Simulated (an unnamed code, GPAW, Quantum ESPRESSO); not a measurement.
# Bands by layer and vacuum level of monolayer T-MnBr2, part 2 of 7

How far below the vacuum do the levels of monolayer T-MnBr2 lie, and where along the normal do they sit?

unnamed code, Quantum ESPRESSO 7.5 and GPAW 26.7.0; DFT, LDA, plane-wave PAW, default files, scalar-relativistic (the session's first sound run).

So far, gap on the k-mesh (eV): step 2 (the crystal that the slab is cut from) 1.17.

### Step 3. Relaxation

System of this step: MnBr2. The cell holds 3 atoms: 2 Br and 1 Mn. Its edges and angles: a = 3.875 Å, b = 3.875 Å, c = 18.009 Å, α = 90.0°, β = 90.0°, γ = 120.0°. It derives from MnBr2. How the cell was made: sheets cut from a layered crystal; 1 sheet. Regions: L1, 1 atom (1 Br); L2, 1 atom (1 Mn); L3, 1 atom (1 Br). Vacuum lies along c.

Levels and vacuum steps follow bond lengths, so the atoms are relaxed first. A dispersion term is on. Its parameters are those fitted for PBE, a rough choice beside LDA, which binds strongly by itself.

Input file input.yaml:

```yaml
crystal:
  lattice:
    - [3.874500465, 0.0, 0.0]
    - [-1.937250233, 3.35541583, 0.0]
    - [0.0, 0.0, 18.0087775092]
  atoms:
    - { symbol: Br, position: [0.333333333, 0.666666667, 0.583536417] }
    - { symbol: Mn, position: [0.666666667, 0.333333333, 0.5], spin: 4.0 }
    - { symbol: Br, position: [0.0, 0.0, 0.416463583] }
magnetization:
  spin_polarized: true
kpoints:
  mp_grid: { grid: [6, 6, 1] }
scf:
  occupations: { method: fermi_dirac, width: 0.02 }
  n_extra_bands: 8
hamiltonian:
  xc: lda
  pseudopotentials: { kind: paw }
  dispersion: d3bj
output:
  forces: true
  write_potential: true
  volumetric_format: []
relax:
  f_tol: 0.03
  max_steps: 45
  cell: { fix: [c, alpha, beta] }
```

On the command line:

```
$ dft run input.yaml --threads 8 --pin off --max-ram 14336MiB --backend cpu --events-out ev --progress --plain --runs-dir out
```

Numbers of over 12 decimals in the logs are rounded to 6 here.

The log of the run:

```text
Warning: the engine holds no damping parameters fitted to this dispersion correction and functional, so the run takes those fitted to pbe (hamiltonian.dispersion, under Limitations)
[...]
Crystal: 3 atoms, lattice volume = 234.124 Å³
Basis set: ecut = 420 eV, 4621 PW (Γ)
Bands: 23, of which v1, the nominal top of the filled ones, is band 15 counted from 1 (14 counted from 0)
Symmetry: 12 space group operations
[...]
k-points: 7 of 36
[...]
Starting moments: Σ|m| = 4 μB on 1 of 3 sites
[...]
iter 1 solved again at ethr=1.42e-3 eV; its pass at ethr=3.10e-3 eV (dr2=4.10e-1 eV) is discarded
[...]
SCF iter  10: F=-9231.017452 eV  HF=-9231.017452 eV  |F-HF|=5.28e-11  |Δ(HF+E_count)|=   1.69e-8  Δρ=6.57e-8 (↑6.57e-8 ↓5.51e-8)  dr2=6.64e-11  dr2_m=4.69e-13  M=5.000 μB ∫|m|=5.001 μB  ethr=1.00e-12  ⟨swp⟩=5.3  Hψ=1581  notcnv=0
SCF 1 converged in 10 iterations: F = -9231.017452 eV  dr2 = 6.64e-11
[...]
relax step   1: F+E_penalty+E_count = -9231.01745150 eV  Δ(F+E_penalty+E_count) = +0.000e0 eV  max|allowed force component| = 5.310e-1 eV/Å  Δτ_max = 0.0000 Å  P = -1.611 GPa  Ω = 234.124 Å³  fix = [c, alpha, beta]  reactions: c -1.095 GPa  (10 SCF iters, dr2 threshold 1.00e-7 eV, accepted)
Crystal: 3 atoms, lattice volume = 220.015 Å³
Basis set: ecut = 420 eV, 4309 PW (Γ)
[...]
Starting moments: Σ|m| = 4 μB on 1 of 3 sites; this step starts from the density that it was given
[...]
SCF iter   7: F=-9231.111076 eV  HF=-9231.111076 eV  |F-HF|=3.14e-8  |Δ(HF+E_count)|=   1.40e-7  Δρ=3.02e-6 (↑1.97e-6 ↓3.02e-6)  dr2=4.70e-8  dr2_m=4.64e-9  M=5.000 μB ∫|m|=5.001 μB  ethr=1.03e-9  ⟨swp⟩=8.8  Hψ=2265  notcnv=0
WARN: dispersion: an atom stands within reach of a switch of its C6 between two reference coordination numbers of its element: through that C6 alone, e_disp changes by 0.025 eV or more while the distances to its neighbours run over a stretch of 0.05 Å that contains this geometry (sites counted from 0 in the run's list of atoms or, in a supercell that it derives, in that cell's: here a list of 3) — site 1 (Mn): coordination number 5.607 (about 5.41 to 5.81 with every neighbour 0.05 Å farther or nearer), switch near 5.763 between the references 1.641 (weight 1.00) and 9.885 (weight 0.00), e_disp changing by some 0.13 eV. [rest of the remark cut]
SCF 2 converged in 7 iterations: F = -9231.111076 eV  dr2 = 4.70e-8
[...]
relax step   2: F+E_penalty+E_count = -9231.11107600 eV  Δ(F+E_penalty+E_count) = -9.362e-2 eV  max|allowed force component| = 5.444e-1 eV/Å  Δτ_max = 0.1134 Å  P = +0.452 GPa  Ω = 220.015 Å³  energy of the carried Pulay correction = +9.763e-4 eV  fix = [c, alpha, beta]  reactions: c +1.095 GPa  (7 SCF iters, dr2 threshold 3.00e-7 eV, accepted)
Crystal: 3 atoms, lattice volume = 214.679 Å³
Basis set: ecut = 420 eV, 4213 PW (Γ)
[...]
SCF iter   8: F=-9231.166652 eV  HF=-9231.166652 eV  |F-HF|=8.27e-9  |Δ(HF+E_count)|=   2.01e-7  Δρ=1.89e-6 (↑1.89e-6 ↓1.36e-6)  dr2=1.28e-8  dr2_m=1.66e-9  M=5.000 μB ∫|m|=5.001 μB  ethr=2.93e-10  ⟨swp⟩=7.9  Hψ=2101  notcnv=0
[...]
SCF 3 converged in 8 iterations: F = -9231.166652 eV  dr2 = 1.28e-8
relax step   3: F+E_penalty+E_count = -9231.16665199 eV  Δ(F+E_penalty+E_count) = -5.558e-2 eV  max|allowed force component| = 1.787e-2 eV/Å  Δτ_max = 0.0948 Å  P = -0.160 GPa  Ω = 214.679 Å³  energy of the carried Pulay correction = +1.361e-3 eV  fix = [c, alpha, beta]  reactions: c +0.038 GPa  (8 SCF iters, dr2 threshold 3.00e-7 eV, accepted)
[...]
relax step   4: F+E_penalty+E_count = -9231.17091071 eV  Δ(F+E_penalty+E_count) = -4.259e-3 eV  max|allowed force component| = 6.068e-3 eV/Å  Δτ_max = 0.0219 Å  P = -0.004 GPa  Ω = 210.152 Å³  energy of the carried Pulay correction = +1.696e-3 eV  fix = [c, alpha, beta]  reactions: c -0.018 GPa  (7 SCF iters, dr2 threshold 1.67e-7 eV, accepted)
[...]
SCF iter   1: F=—  HF=-9231.169281 eV  |F-HF|=—  |Δ(HF+E_count)|=         —  Δρ=4.78e-5 (↑3.24e-5 ↓4.78e-5)  dr2=1.83e-6  dr2_m=8.32e-7  M=5.000 μB ∫|m|=5.001 μB  β_m=0.65  ethr=5.36e-6  ⟨swp⟩=4.1  Hψ=3059  notcnv=0  defer=1
eigensolver tolerance schedule: the retry pair's looser diagonalisation over-reported the residual by 846.90 of it (diagonalisation noise at an unbounded share of the residual, at the tolerance the schedule requests for it); recorded, not acted on — ethr = c·dr2/N_el stays at c = 1.0e-1
[...]
SCF iter   2: F=—  HF=-9231.169256 eV  |F-HF|=—  |Δ(HF+E_count)|=   2.47e-5  Δρ=2.18e-5 (↑2.18e-5 ↓1.49e-5)  dr2=1.26e-6  dr2_m=2.48e-7  M=5.000 μB ∫|m|=5.001 μB  β_m=0.52  ethr=6.32e-9  ⟨swp⟩=2.9  Hψ=675  notcnv=0  defer=1
[...]
SCF iter   8: F=-9231.169257 eV  HF=-9231.169257 eV  |F-HF|=3.64e-12  |Δ(HF+E_count)|=  1.64e-11  Δρ=3.38e-8 (↑1.44e-8 ↓3.38e-8)  dr2=6.82e-12  dr2_m=4.70e-13  M=5.000 μB ∫|m|=5.001 μB  ethr=1.00e-12  ⟨swp⟩=6.5  Hψ=1510  notcnv=0
[...]
SCF 5 converged in 8 iterations: F = -9231.169257 eV  dr2 = 6.82e-12
relax step   5: F+E_penalty+E_count = -9231.16925705 eV  Δ(F+E_penalty+E_count) = +1.654e-3 eV  max|allowed force component| = 6.060e-3 eV/Å  Δτ_max = 0.0000 Å  P = -0.004 GPa  Ω = 210.152 Å³  fix = [c, alpha, beta]  reactions: c -0.017 GPa  stress off target by 2.71e-3 GPa on what of the cell is left free  SCF on the basis re-selected at this cell (its energy is not comparable with the rows above)  (8 SCF iters)
basis re-selected at this cell: Δ(F+E_penalty+E_count) = +1.654e-3 eV, ΔP = -0.000 GPa vs the last step (what re-selecting the basis moved, of the pressure what is left beyond the Pulay correction that the steps carried, after the strain that the cell walked since its last selection, with what the two solves' SCF thresholds leave and, on support functions, any second-order correction that the steps lacked; it is no measure of the basis error at this ecutwfc). The dense FFT grid was sized anew with the basis: this SCF ran on 25×25×125 points, the steps before it on 27×27×125, so part of this shift can come from that change (see relax.cell in the input reference). [rest of the remark cut]
WARN: The output density's exchange-correlation potential varies sharply where the density is thin. Do not read a vacuum level from v_tot or v_xc, or from such a field of the output density. On a cell that repeats whose density bears no net charge and no dipole along the vacuum's axis use v_es (v_loc + v_h of the components); under efield.dipole_correction with no amplitude use v_es + v_field, which holds any externa [...]
SCF converged after 8 iterations
Magnetization: 5.0000 μB (17.0000 up, 12.0000 down)
Absolute magnetization: 5.0001 μB (∫|ρ↑−ρ↓|, with the PAW one-centre terms)
[...]
Per-site moments (μB) at R_I (Å): [(0.137663, 1.072868), (4.284982, 1.072868), (0.137663, 1.072868)]
Free energy (F): -9231.169257 eV
[...]
Internal energy: -9231.169257 eV  (E = F + TS)
E sigma→0 (E₀):  -9231.169257 eV
Fermi energy:    -1.185606 eV
[...]
--- Forces (eV/Å), atoms counted from 1 ---
  atom   1  Br    -0.00000000     0.00000000    -0.00606030
  atom   2  Mn     0.00000000    -0.00000000     0.00000000
  atom   3  Br     0.00000000    -0.00000000     0.00606030
  max |Σ_I F_I| component: 9.25e-18 eV/Å
--- Stress (GPa, compression-positive) ---
        0.002710       0.000000       0.000000
        0.000000       0.002710       0.000000
        0.000000       0.000000      -0.017014
  P = ⅓ Tr σ = -0.0039 GPa (-0.039 kbar)
--- Band table (eV; the first three rows and the last of 14) ---
  k-point 0 ↑: bands = [... 11 lower, -4.0083, -3.6473, -3.3484, -3.3484, -1.5318, -1.5318, 1.6028, 2.7641, ... 4 higher]
  k-point 1 ↑: bands = [... 11 lower, -4.0232, -3.9032, -3.2315, -3.2290, -2.1804, -1.6622, 2.5789, 3.6982, ... 4 higher]
  k-point 2 ↑: bands = [... 11 lower, -4.5804, -4.0052, -3.4530, -3.3371, -2.0625, -1.7182, 2.7379, 3.5110, ... 4 higher]
  k-point 6 ↓: bands = [... 11 lower, -4.5504, -0.0517, 0.1324, 0.1324, 0.9687, 0.9687, 4.1739, 5.4000, ... 4 higher]
--- Relaxed structure (4 steps of the walk, 4 accepted, 1 SCFs on fresh bases) ---
  F+E_penalty+E_count = -9231.16925705 eV   max|allowed force component| = 6.060e-3 eV/Å   (the final SCF, on the basis selected at the relaxed cell)
  cell:  # Å, volume = 210.1523 Å³
    - [3.670791, 2.7349746898123654e-10, 0]
    - [-1.835395, 3.178998, 0]
    - [0, 0, 18.0087775092]
  atoms:
    - { symbol: Br, position: [0.333333, 0.666667, 0.583719] }
    - { symbol: Mn, position: [0.666667, 0.333333, 0.5] }
    - { symbol: Br, position: [0, 0, 0.416281] }
```

Elapsed: 7.7 s, on 8 threads of Arm Neoverse N1, shared host; peak memory 0.56 GiB.

Relaxation path:

```
step  energy less that of the first step (eV)  largest force component (eV/Å)  pressure (GPa)  volume (Å³)
   1                                   0.0000                          0.5310           -1.61       234.12
   2                                  -0.0936                          0.5444            0.45       220.01
   3                                  -0.1492                          0.0179           -0.16       214.68
   4                                  -0.1535                          0.0061            0.00       210.15
  5*                                  -0.1518                          0.0061            0.00       210.15
```

Relaxation steps marked * repeat the geometry before them on a plane-wave basis chosen anew for their cell, so energy and pressure can jump there.

The run keeps the 12 symmetry operations that it works with, so distortions that break them were not tested.

```csv
cell as run,before,after,change
a (Å),3.875,3.671,-5.3 %
b (Å),3.875,3.671,-5.3 %
```

Final coordinates:

```xyz
3
Lattice="3.6708 0.0000 0.0000 -1.8354 3.1790 0.0000 0.0000 0.0000 18.0088" Properties=species:S:1:pos:R:3
Br    0.0000    2.1193   10.5121
Mn    1.8354    1.0597    9.0044
Br    0.0000    0.0000    7.4967
```

Numbers from this step:

```yaml
free_energy: -9231.1693 eV
fermi_energy: -1.186 eV
gap_by_band_count: 0.7005 eV
site_moments: 0.1377, 4.285, 0.1377 μB
pressure: -0.003865 GPa
```

The relaxation ends with a largest force component of 0.0061 eV/Å.

### Step 4. Layer-resolved bands, DOS and potential

The main run: bands along the zone's path, the projected DOS and the planar potential.

Input file input.yaml:

```yaml
crystal:
  lattice:
    - [3.67079068, 3.0e-10, 0.0]
    - [-1.8353953402, 3.1789979807, 0.0]
    - [0.0, 0.0, 18.0087775092]
  atoms:
    - { symbol: Br, position: [0.3333333333, 0.6666666667, 0.5837185822] }
    - { symbol: Mn, position: [0.6666666667, 0.3333333333, 0.5], spin: 4.0 }
    - { symbol: Br, position: [0.0, 0.0, 0.4162814178] }
magnetization:
  spin_polarized: true
kpoints:
  mp_grid: { grid: [12, 12, 1] }
scf:
  occupations: { method: fermi_dirac, width: 0.02 }
  n_extra_bands: 8
hamiltonian:
  xc: lda
  pseudopotentials: { kind: paw }
output:
  forces: true
  write_potential: true
  volumetric_format: []
  efg: { contact_densities: true }
  dos:
    projected: true
    de: 0.05
    e_range: [-30, 12]
    method: { smearing: { sigma: 0.12, scheme: gaussian } }
  eigenstates:
    kpoints:
      - [0.33333333, 0.33333333, 0.0]
      - [0.31666667, 0.31666667, 0.0]
      - [0.3, 0.3, 0.0]
      - [0.28333333, 0.28333333, 0.0]
      - [0.26666667, 0.26666667, 0.0]
      - [0.25, 0.25, 0.0]
      # [... 40 more points ...]
      - [0.36666667, 0.26666667, 0.0]
      - [0.35, 0.3, 0.0]
    e_range: [-8.0, 6.0]
    unfold:
      supercell_matrix: [[1, 0, 0], [0, 1, 0], [0, 0, 1]]
      layers:
        axis: 3
        edges: [0.194168, 0.437211, 0.466683, 0.533317, 0.562788, 0.805832]
```

The log of the run:

```text
[...]
Crystal: 3 atoms, lattice volume = 210.152 Å³
Basis set: ecut = 420 eV, 4117 PW (Γ)
Bands: 23, of which v1, the nominal top of the filled ones, is band 15 counted from 1 (14 counted from 0)
Symmetry: 12 space group operations
[...]
k-points: 19 of 144
[...]
Starting moments: Σ|m| = 4 μB on 1 of 3 sites
[...]
SCF iter  12: F=-9230.464839 eV  HF=-9230.464839 eV  |F-HF|=2.55e-11  |Δ(HF+E_count)|=   4.59e-8  Δρ=4.52e-8 (↑9.96e-9 ↓4.52e-8)  dr2=9.19e-12  dr2_m=1.07e-12  M=5.000 μB ∫|m|=5.001 μB  ethr=3.64e-12  ⟨swp⟩=7.1  Hψ=4877  notcnv=0
SCF 1 converged in 12 iterations: F = -9230.464839 eV  dr2 = 9.19e-12
[...]
NSCF: frozen V_eff on 48 k-points
SCF converged after 12 iterations
Magnetization: 5.0000 μB (17.0000 up, 12.0000 down)
Absolute magnetization: 5.0001 μB (∫|ρ↑−ρ↓|, with the PAW one-centre terms)
[...]
Per-site moments (μB) at R_I (Å): [(0.137758, 1.072868), (4.284608, 1.072868), (0.137758, 1.072868)]
Free energy (F): -9230.464839 eV
[...]
Internal energy: -9230.464839 eV  (E = F + TS)
E sigma→0 (E₀):  -9230.464839 eV
Fermi energy:    -1.186376 eV
[...]
--- Forces (eV/Å), atoms counted from 1 ---
  atom   1  Br    -0.00000000    -0.00000000     0.06935331
  atom   2  Mn    -0.00000000     0.00000000     0.00000000
  atom   3  Br    -0.00000000     0.00000000    -0.06935331
  max |Σ_I F_I| component: 5.55e-17 eV/Å
[...]
atom   1  Br V_zz =    -1.307929   η = 0.0000   by run symmetry: allowed
[...]
atom   2  Mn V_zz =    -0.333383   η = 0.0000   by run symmetry: allowed
[...]
atom   3  Br V_zz =    -1.307929   η = 0.0000   by run symmetry: allowed
[...]
--- Band table (eV; the first three rows and the last of 38) ---
  k-point 0 ↑: bands = [... 11 lower, -4.0074, -3.6464, -3.3495, -3.3495, -1.5321, -1.5321, 1.6024, 2.7639, ... 4 higher]
  k-point 1 ↑: bands = [... 11 lower, -4.1246, -3.8226, -3.2877, -3.2659, -1.7752, -1.5758, 1.9067, 3.1457, ... 4 higher]
  k-point 2 ↑: bands = [... 11 lower, -4.0241, -3.9024, -3.2318, -3.2286, -2.1804, -1.6625, 2.5785, 3.6979, ... 4 higher]
  k-point 18 ↓: bands = [... 11 lower, -4.5511, -0.0511, 0.1327, 0.1327, 0.9689, 0.9689, 4.1737, 5.3997, ... 4 higher]
```

The job ended after 11 s (8 threads; peak memory 0.69 GiB; 74 s of CPU time).

Numbers from this step:

```
free energy                                    : -9230.4648 eV
gap by band count                              : 0.7012 eV
site moments                                   : 0.1378, 4.285, 0.1378 μB
zero of energy                                 : Fermi level
share of occupied states in no projected shell : 0.0082 of the occupied states in the window
DOS at the Fermi level                         : 3.00e-4 states/eV/cell
```

A(k,E), total, spin up over k along the path and E. Zero: Fermi level.

Ten even steps from '0' (0.02 eV⁻¹) to '9' (5.12 eV⁻¹), each cell a mean:
```
111122210222322323322222220001
111100012012222012221000002221
000000000210000210002222220000
000000000022222000000000000000
000000000000000000000000000000
000000000000000000000000000000
000000000000000000000000000000
000000000000000000000000000000
000000000000000000000000000000
112222123355555332334555543211
443333443200000233322000012344
000000111110001111100000000000
667766555567876555555554456666
222223455699999766533344432222
000123223421112433465544310000
554323433100000132111223355555
445765433555555544555555556644
554333332100000023332211112355
433333222222222222332122211234
000000000000000000001222222100
000000000000000000000000000000
000000000000000000000000000000
```
Columns: k along the path (Å⁻¹) from 0 to 2.70; rows upwards: E (eV) from -7.7 to 4.96.

A(k,E), total, spin dn over k along the path and E. Zero: Fermi level.

Ten even steps from '0' (0.01 eV⁻¹) to '9' (5.25 eV⁻¹), each cell a mean:
```
000000021123223112232222222000
000000001201210220000222200000
000000000022122100000000000000
000000000001110000000000000000
333322101124442222234555544333
233334555432123444432222222332
877765554433223555554444445677
000112334455665433222211222200
000000000000000000000111100000
000000000000000000000000000000
000000000000000000000000000000
000000000001210000000000000000
000000012354345332100000000000
000124554544544644555422100000
555654345344344344223589998655
333343322200000122322210013433
343223320000000001321000000243
544443222222112222233222222345
000000000000110000001222222200
000000000000000000000000000000
000000000000000000000000000000
000000000000000000000000000000
```
Columns: k along the path (Å⁻¹) from 0 to 2.70; rows upwards: E (eV) from -7.7 to 4.96.

A(k,E), top over k along the path and E. Zero: Fermi level.

Values in eV⁻¹, 12 rows by 16 columns, each cell a mean:
```
0.22 0.23 0.23 0.32 0.58 0.72 0.87 0.81 0.68 0.79 0.66 0.61 0.69 0.47 0.31 0.23
0.02 0.02 0.02 0.02 0.16 0.52 0.51 0.53 0.35 0.06 0.12 0.24 0.25 0.23 0.06 0.02
0.13 0.13 0.13 0.15 0.18 0.24 0.42 0.31 0.19 0.17 0.16 0.16 0.16 0.15 0.13 0.13
0.10 0.11 0.13 0.15 0.17 0.15 0.13 0.14 0.16 0.13 0.08 0.05 0.03 0.04 0.09 0.10
0.02 0.02 0.03 0.03 0.05 0.09 0.18 0.13 0.08 0.09 0.09 0.10 0.11 0.09 0.04 0.02
0.27 0.28 0.30 0.33 0.37 0.39 0.34 0.37 0.37 0.33 0.31 0.30 0.30 0.30 0.28 0.27
0.12 0.13 0.18 0.26 0.50 0.91 1.28 1.10 0.71 0.38 0.20 0.10 0.06 0.07 0.10 0.11
0.47 0.43 0.75 1.09 1.33 1.35 1.15 1.27 1.36 1.30 1.26 1.14 1.14 0.83 0.51 0.48
1.12 1.39 1.15 0.99 0.77 0.39 0.27 0.30 0.58 0.82 0.65 0.85 0.85 1.17 1.33 1.12
1.32 1.09 0.99 0.83 0.51 0.36 0.26 0.30 0.43 0.67 0.94 0.73 0.63 0.65 0.93 1.32
0.26 0.30 0.22 0.09 0.14 0.20 0.21 0.21 0.18 0.11 0.23 0.44 0.54 0.51 0.36 0.27
0.02 0.02 0.01 0.01 0.01 0.01 0.01 0.01 0.01 0.01 0.01 0.02 0.03 0.03 0.02 0.02
```
Columns: k along the path (Å⁻¹) from 0 to 2.70; rows upwards: E (eV) from -7.7 to 4.96.

A(k,E), middle over k along the path and E. Zero: Fermi level.

Ten even steps from '0' (0.01 eV⁻¹) to '9' (3.45 eV⁻¹), each cell a mean:
```
000011100000000001111111111000
000000000000000001110111101110
000000000000000000001111110000
000000000001110000000000000000
443332111124442222235555554444
334445565432123444443222233333
999876655443224566666666667899
001123345556776433322211233210
000000000000000000001111100000
112221112233333222223344433211
433223332100000122221000012234
000000111100000011100000000000
888876554433333445566666677888
222234444579998644444455543222
221222123432223333333333332222
222222322100000121111111123322
223433322344444323333333333322
322222232211111123221110011123
111111111111111111111111111111
000000000000000000000000000000
000000000000000000000000000000
000000000000000000000000000000
```
Columns: k along the path (Å⁻¹) from 0 to 2.70; rows upwards: E (eV) from -7.7 to 4.96.

Peaks of A(k,E) at the labelled points: for each region the eleven nearest the zero at most, each over 6 % of that point's highest, and the highest may be left out; weight and spread sum the levels within three half widths or 0.3 eV, so near peaks share levels. Peaks of the spectral function, the first 40 of 99 rows:

| point | weight on | E (eV) | A (1/eV) | weight near the peak | rms spread of levels (eV) |
| --- | --- | --- | --- | --- | --- |
| K | total | -4.84 | 8.708 | 2 | 0 |
| K | total | -4.22 | 10.25 | 4 | 0.102 |
| K | total | -4.06 | 6.055 | 4 | 0.102 |
| K | total | -3.36 | 8.221 | 2 | 0 |
| K | total | -2.56 | 4.6 | 1 | 0 |
| K | total | -2.24 | 8.215 | 2 | 0 |
| K | total | -0.88 | 7.932 | 2 | 0 |
| K | total | 1.14 | 5.371 | 3 | 0.087 |
| K | total | 1.32 | 8.687 | 3 | 0.087 |
| K | total | 2.16 | 8.05 | 2 | 0 |
| K | total | 4.4 | 4.03 | 1 | 0 |
| K | top | -5.18 | 1.803 | 0.83 | 0.084 |
| K | top | -4.84 | 2.596 | 0.599 | 0 |
| K | top | -4.32 | 2.296 | 1.148 | 0.117 |
| K | top | -4.24 | 2.418 | 1.148 | 0.117 |
| K | top | -4.06 | 1.987 | 1.148 | 0.117 |
| K | top | -3.36 | 2.284 | 0.56 | 0 |
| K | top | -2.24 | 0.457 | 0.108 | 0 |
| K | top | -0.88 | 1.194 | 0.302 | 0 |
| K | top | 1.32 | 0.313 | 0.101 | 0.084 |
| K | top | 2.16 | 0.577 | 0.143 | 0 |
| K | top | 4.4 | 1.003 | 0.25 | 0 |
| K | middle | -5.36 | 2.124 | 0.614 | 0.069 |
| K | middle | -4.84 | 1.501 | 0.337 | 0 |
| K | middle | -4.22 | 3.629 | 0.952 | 0.041 |
| K | middle | -3.36 | 1.853 | 0.438 | 0 |
| K | middle | -2.56 | 3.618 | 0.805 | 0 |
| K | middle | -2.24 | 6.559 | 1.611 | 0 |
| K | middle | -0.88 | 4.479 | 1.128 | 0 |
| K | middle | 1.14 | 4.201 | 2.444 | 0.085 |
| K | middle | 1.32 | 7.223 | 2.444 | 0.085 |
| K | middle | 2.16 | 5.889 | 1.463 | 0 |
| K | middle | 4.4 | 1.303 | 0.321 | 0 |
| Γ | total | -3.1 | 12.15 | 6 | 0.129 |
| Γ | total | -2.84 | 12.39 | 6 | 0.129 |
| Γ | total | -2.46 | 5.459 | 3 | 0.14 |
| Γ | total | -2.16 | 9.553 | 4 | 0.104 |
| Γ | total | -1.96 | 9.293 | 4 | 0.104 |
| Γ | total | -0.34 | 8.056 | 2 | 0 |
| Γ | total | 0.82 | 8.878 | 3 | 0.073 |

(Part 2 of 7 ends here.)

[Logs are printed without paths, hosts, clocks, repeated set-up lines and the standing remarks that a program may print on its own settings, such as how far it seeks lower states.]

[Hosts, paths, dates, database ids (printed as entryN), source tags and the programs' standing remarks are cut or masked in the printed files.]

[Maps of the electrostatic potential energy from the unnamed code leave out the sawtooth potential of an applied field or a dipole correction, so their vacuum need not be flat; work functions include it.]
